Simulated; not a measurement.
# From J_ij to an ordering temperature, by hand: MnCuO2 (Crednerite)

Given the computed couplings of MnCuO2 (Crednerite), work out by hand what they imply, and check the program's own numbers.

Main program and level: unnamed code; PBEsol with U = 6 eV on Cu d and U = 4 eV on Mn d; plane-wave spin-polarised DFT, collinear, default PAW files, exchange couplings from one run's states.

The database entry behind the starting cell differs from later determinations by our own check (a about 1 % short, old inner coordinates), so it need not match the best structure at ambient conditions.

## 1. The structure

The structure is monoclinic, space group C2/m (No. 12). Conventional cell: a = 5.530 Å, b = 2.884 Å, c = 5.898 Å, α = 90.00°, β = 104.60°, γ = 90.00°. Mn has 6 O at 1.79 to 2.24 Å nearest. Nearest to Cu lie 2 O at 2.04 Å. O has 3 Mn at 1.79 to 2.24 Å and 1 Cu at 2.04 Å nearest. Farther neighbours and most contacts between anions are not listed.

## 2. What the run gave

Input file input.yaml:

```yaml
crystal:
  lattice:
    - [2.765, -1.442, 0.0]
    - [5.53, 2.884, 0.0]
    - [1.2782949251, 1.442, 5.7075486875]
  atoms:
    - { symbol: Mn, position: [0.0, 0.0, 0.0], spin: 3.0 }
    - { symbol: Mn, position: [0.0, 0.5, 0.0], spin: -3.0 }
    - { symbol: Cu, position: [0.5, 0.0, 0.5] }
    - { symbol: Cu, position: [0.5, 0.5, 0.5] }
    - { symbol: O, position: [0.416, 0.1365, 0.143] }
    - { symbol: O, position: [0.416, 0.6365, 0.143] }
    - { symbol: O, position: [0.584, 0.8635, 0.857] }
    - { symbol: O, position: [0.584, 0.3635, 0.857] }
magnetization:
  spin_polarized: true
kpoints:
  mp_grid: { grid: [9, 5, 4] }
  band_path:
    path:
      - [0.0, 0.0, 0.0]
      - [-0.5, -0.5, 0.0]
      - [0.0, 0.0, -0.5]
      - [0.0, 0.0, 0.0]
      - [0.0, -0.5, 0.0]
      - [-0.5, -1.0, -0.5]
      - [0.0, 0.0, 0.0]
    npoints: 11
hamiltonian:
  xc: pbesol
  hubbard:
    sites:
      - { species: Cu, l: d, u_eff: 6.0, starting_ns: occupation_matrices }
      - { species: Mn, l: d, u_eff: 4.0, starting_ns: occupation_matrices }
scf:
  occupations: { method: fermi_dirac, width: 0.1 }
  lower_state_search: "off"
output:
  write_bands: true
  eigenstates:
    nscf_kmesh: { grid: [11, 6, 5] }
    top_band: c92
    exchange_couplings: { magnetic: [{ species: Mn }] }
checkpoint:
  read: ground.run
```

Started as:

```bash
$ dft run input.yaml --threads 4 --pin off --max-ram 8192MiB --backend cpu --events-out ev --progress --plain --runs-dir out
```

Numbers of over 12 decimals in the logs are rounded to 6 here.

Output:

```text
[...]
k-point 1 ↑: bands = [... 42 lower, 8.1642, 8.9059, 8.9359, 10.3078, 11.9630, 13.0567, 13.6302, 13.9631, ... 9 higher]
  k-point 2 ↑: bands = [... 42 lower, 8.3219, 8.9282, 9.0460, 10.2485, 12.6128, 12.8580, 13.7499, 13.9527, ... 9 higher]
  k-point 90 ↓: bands = [... 42 lower, 8.4547, 8.9589, 9.1110, 9.9238, 12.3510, 13.2692, 13.7159, 14.2150, ... 9 higher]
Occupation matrices written to <dir>
[key lines of the parts left out:]
SCF converged after 12 iterations
Magnetization: 0.0000 μB (46.0000 up, 46.0000 down)
Free energy (F): -23150.038085 eV
Fermi energy:    11.066806 eV
```

Wall time 33 min (4 threads of Arm Neoverse V2, shared host); peak memory 3.3 GiB; 2.2 h of CPU time.

This run about the antiferromagnetic state, at constrained moments, gave the couplings below. The convention is E = −Σ J_ij e_i·e_j over ordered pairs of unit vectors, so every pair counts twice and J > 0 favours parallel moments. The Mn atoms that carry the moments see the same couplings, so one of them stands for all; s is +1 for neighbours whose moment is parallel in this state and −1 for opposed ones.

```csv
distance (Å),neighbours z,s,J (meV)
2.88,2,-1,-19.2
3.12,2,+1,-2.39
3.12,2,-1,-3.05
```

Shells beyond 3.12 Å are left out: from this cut on the running sum stays, over the next shells, within 2.5 % of the sum out to 11.7 Å, so closeness to the program's value is partly built in; the exercise shows the formula.

## 3. The molecular field

In mean field each spin sees h = 2 J₀ m along its own direction, with J₀ = Σ z s J (the 2 comes from counting each pair twice). For classical unit spins m = coth x − 1/x with x = h/k_BT, which is x/3 for small x, so order sets in at k_BT = 2 J₀/3.

| distance (Å) | z × s × J | term (meV) | running J₀ (meV) | 2 J₀/3k_B (K) |
| --- | --- | --- | --- | --- |
| 2.88 | 2 × (-1) × (-19.2) | 38.4 | 38.4 | 297 |
| 3.12 | 2 × (+1) × (-2.39) | -4.78 | 33.6 | 260 |
| 3.12 | 2 × (-1) × (-3.05) | 6.1 | 39.7 | 307 |

With k_B = 0.08617 meV/K: T = 2 × 39.72 / (3 × 0.08617) = 307 K. The program, summing all shells, gives 312 K.

## 4. Results

```json
{
  "J₀ from the table": "39.7 meV",
  "mean-field temperature by hand": "307 K",
  "mean-field temperature of the program": "312 K"
}
```

The table gives J₀ = 39.7 meV and a mean-field temperature of 307 K, 1.5 % from the program's value. Summed by distance, the neighbours at 2.88 Å support the order most, with 38.4 meV. The negative terms, 1 of 3, work against the order and lower J₀ by 4.78 meV together. Couplings as large as those listed do not join the spins in all three directions, so the real order hangs on weaker ones, and an isotropic model of layers or chains alone would not order above 0 K. Fluctuations lower the estimate: 77.6 K by Tyablikov, against 312 K in mean field.

Caveats: This exercise is set only for crystals whose listed pairs give the program's mean-field value within 4 %, so that agreement is no test of the method. Temperatures are for classical spins of fixed length. The cell is a database entry; whether it is the phase that this substance takes at low temperature was not checked, so the results belong to this structure alone. Left out of this account: 1 Monte Carlo run that failed a check (kept pairs that miss the full mean field or do not join the spins in all directions, a cold end out of equilibrium, or a doubtful anisotropy). The program's own search for lower states was off in the run that this rests on.

[Logs and program files are shortened in this print: banners, set-up blocks, solver, clock and traceback lines can be left out without a mark of their own.]

[Logs are printed without paths, hosts, clocks, repeated set-up lines and the standing remarks that a program may print on its own settings, such as how far it seeks lower states.]

[Hosts, paths, dates, database ids (printed as entryN), source tags and the programs' standing remarks are cut or masked in the printed files.]

[Where a cell is said to come from a database of computed structures, the database is the Materials Project.]
